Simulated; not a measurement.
# Calculated records

## Collinear magnetic orders of NiTe (Imgreite)

The structure is hexagonal, space group P6_3/mmc (No. 194). The conventional cell has a = 3.957 Å, b = 3.957 Å, c = 5.354 Å, α = 90.00°, β = 90.00°, γ = 120.00°. Nearest to Ni lie 6 Te at 2.65 Å and 2 Ni at 2.68 Å. Nearest to Te lie 6 Ni at 2.65 Å. Farther neighbours and most contacts between anions are not listed.

```
method                    : LDA; plane-wave spin-polarised DFT, collinear, default PAW files, self-consistent single point (and 1 further level or step)
program                   : unnamed code
settings of one run       : cutoff 420 eV, 10×10×6 k-mesh, Fermi-Dirac occupations, smearing width 0.02 eV, search for lower states off, start orbitals atoms
cost                      : 2 runs, 34 s in all on 2 threads of Arm Neoverse V1, shared host (the runs of this entry)
notes                     : The database entry behind the starting cell differs from later determinations by our own check (cell of a Ni-poor phase). The program’s warnings: seeded moment not kept. Functional: LDA. The cell is a database entry; whether it is the phase that this substance takes at low temperature was not checked, so the results belong to this structure alone. The program’s own search for lower states was off in the run that this rests on. This state has no gap, for one spin at least. Whether the real crystal is a metal was not checked: correlation or a distortion that this level or cell lacks can open a gap in such compounds.
lowest state found        : non-magnetic
starts that kept a moment : 0 of 2
```

None of the 2 starts keeps a moment, so these runs find no magnetism at this level; orders in larger cells may still exist. The runs' energies spread over under 0.001 meV an atom.

[Logs and program files are shortened in this print: banners, set-up blocks, solver, clock and traceback lines can be left out without a mark of their own.]

[Logs are printed without paths, hosts, clocks, repeated set-up lines and the standing remarks that a program may print on its own settings, such as how far it seeks lower states.]

[Hosts, paths, dates, database ids (printed as entryN), source tags and the programs' standing remarks are cut or masked in the printed files.]

[Where a cell is said to come from a database of computed structures, the database is the Materials Project.]
